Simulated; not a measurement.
# Series on glassy 60SiO2-40Na2O (mol %), by density

How do energy, pressure, forces, levels, charges and cost follow the density?

Computed with an electronic-structure code: Kohn-Sham DFT, r2SCAN, PAW (set soft_2). Every run is a single point, with the atoms held where the recipe put them (cutoff of the plane-wave runs 500 eV, fixed occupations).

First member: 195 atoms (39 Si, 52 Na, 104 O) placed at random at 2.24 g/cm³, melted at 4000 K for 10 ps at fixed volume with the Morse and Coulomb pair potential with partial charges (Pedone, Malavasi, Menziani, Cormack and Segre, J. Phys. Chem. B 110, 11780 (2006)). Quenched from 4000 K to 300 K at 20 K/ps and fixed volume, held 5 ps.

Last member: 195 atoms (39 Si, 52 Na, 104 O) placed at random at 2.99 g/cm³, melted at 4000 K for 10 ps at fixed volume with the Morse and Coulomb pair potential with partial charges (Pedone, Malavasi, Menziani, Cormack and Segre, J. Phys. Chem. B 110, 11780 (2006)). Quenched from 4000 K to 300 K at 20 K/ps and fixed volume, held 5 ps.

The members:

| density (g/cm³) | reduced formula | atoms | valence electrons | k-mesh | basis | density (g/cm³) |
| --- | --- | --- | --- | --- | --- | --- |
| 2.244 | Na4Si3O8 | 195 | 1248 | 1×1×1 | plane waves | 2.24 |
| 2.368 | Na4Si3O8 | 195 | 1248 | 1×1×1 | plane waves | 2.37 |
| 2.493 | Na4Si3O8 | 195 | 1248 | 1×1×1 | plane waves | 2.49 |
| 2.643 | Na4Si3O8 | 195 | 1248 | 1×1×1 | plane waves | 2.64 |
| 2.792 | Na4Si3O8 | 195 | 1248 | 1×1×1 | plane waves | 2.79 |
| 2.992 | Na4Si3O8 | 195 | 1248 | 1×1×1 | plane waves | 2.99 |

Each cell is one sample from a classical run, so sample-to-sample scatter enters every column; pressures lack the kinetic term.

The input of the first member, without its atom lines; other members have their own cell and atoms, and may differ in mesh, basis and outputs:

```yaml
crystal:
  lattice:
    - [14.3036, 0.0, 0.0]
    - [0.0, 14.3036, 0.0]
    - [0.0, 0.0, 14.3036]
  atoms:
    [... 195 lines ...]
kpoints:
  mp_grid: { grid: [1, 1, 1] }
hamiltonian:
  xc: r2scan
scf:
  occupations: { method: fixed }
output:
  forces: true
  stress: true
  populations: true
  dos:
    method: { smearing: { sigma: 0.1 } }
    de: 0.1
    projected: { site_lists: { Na: [Na], O: [O], Si: [Si] } }
  eigenvalues: true
  write_density: true
  write_potential: true
  volumetric_format: npy
```

Predict the trends along the series.

Results; charges are mean Löwdin charges in e:

| density (g/cm³) | energy less the first member's (meV/atom) | pressure (GPa) | r.m.s. force (eV/Å) | gap (eV) | q(Na) | q(Si) | q(O) |
| --- | --- | --- | --- | --- | --- | --- | --- |
| 2.244 | 0.0 | -0.265 | 1.17 | 2.84 | +0.81 | +1.73 | -0.94 |
| 2.368 | -5.9 | 0.973 | 1.27 | 2.28 | +0.80 | +1.73 | -0.94 |
| 2.493 | 8.6 | 1.86 | 1.23 | 2.72 | +0.80 | +1.73 | -0.94 |
| 2.643 | -4.2 | 3.97 | 1.24 | 2.56 | +0.80 | +1.73 | -0.94 |
| 2.792 | 20.5 | 6.21 | 1.27 | 3.28 | +0.80 | +1.73 | -0.94 |
| 2.992 | 52.7 | 9.45 | 1.33 | 3.58 | +0.80 | +1.73 | -0.94 |

The gap is that between the highest filled and lowest empty Kohn-Sham level on the run's k-points; tail or defect levels can set it, and semilocal functionals tend to put gaps under measured ones. Atoms aren't relaxed at this level, so pressure against density here is no equation of state. The projection misses up to 0.058 e an atom, so the charges add up to more than the cell's charge.

Bonds in each cell, which the recipe sets and DFT didn't move; cutoffs follow each cell's own g(r) within set bounds (mean length in Å, and neighbours of the second kind about the first):

| density (g/cm³) | Na-O length | Na-O count | O-Si length | O-Si count |
| --- | --- | --- | --- | --- |
| 2.244 | 2.546 | 4.44 | 1.618 | 1.50 |
| 2.368 | 2.514 | 4.69 | 1.620 | 1.50 |
| 2.493 | 2.546 | 5.13 | 1.615 | 1.50 |
| 2.643 | 2.436 | 4.40 | 1.613 | 1.50 |
| 2.792 | 2.434 | 4.85 | 1.610 | 1.50 |
| 2.992 | 2.436 | 5.50 | 1.609 | 1.50 |

Cost on 8 threads of Arm Neoverse V2, shared host:

| density (g/cm³) | atoms | basis | k-mesh | SCF cycles | time | host memory (GiB) |
| --- | --- | --- | --- | --- | --- | --- |
| 2.244 | 195 | plane waves | 1×1×1 | 10 | 2 min | 9.7 |
| 2.368 | 195 | plane waves | 1×1×1 | 10 | 1.9 min | 9.5 |
| 2.493 | 195 | plane waves | 1×1×1 | 10 | 1.9 min | 9.2 |
| 2.643 | 195 | plane waves | 1×1×1 | 10 | 1.7 min | 8.3 |
| 2.792 | 195 | plane waves | 1×1×1 | 9 | 96 s | 8.1 |
| 2.992 | 195 | plane waves | 1×1×1 | 9 | 87 s | 7.4 |

Times include the outputs that each run asked for, on hosts shared with other jobs.

**Reading.** The energy against the first member is lowest at 2.37 g/cm³ (-5.9 meV/atom) and highest at 2.99 g/cm³ (52.7 meV/atom); each member is a single configuration. The gap is lowest at 2.37 g/cm³ (2.28 eV) and highest at 2.99 g/cm³ (3.58 eV); in single samples it varies with the configuration. The pressure goes steadily from -0.27 GPa at 2.24 to 9.5 GPa at 2.99 g/cm³.

**Limits.** The quench rate of 20 K/ps is orders of magnitude faster than experiment, which tends to freeze in extra defects. The starting topology of bonds comes from the classical model, and needn't be the one that DFT or experiment would give. The cells aren't relaxed by DFT, which could reorder their energies.

[Logs are printed without paths, hosts, clocks, repeated set-up lines and the standing remarks that a program may print on its own settings, such as how far it seeks lower states.]

[Hosts, paths, dates, database ids (printed as entryN), source tags and the programs' standing remarks are cut or masked in the printed files.]
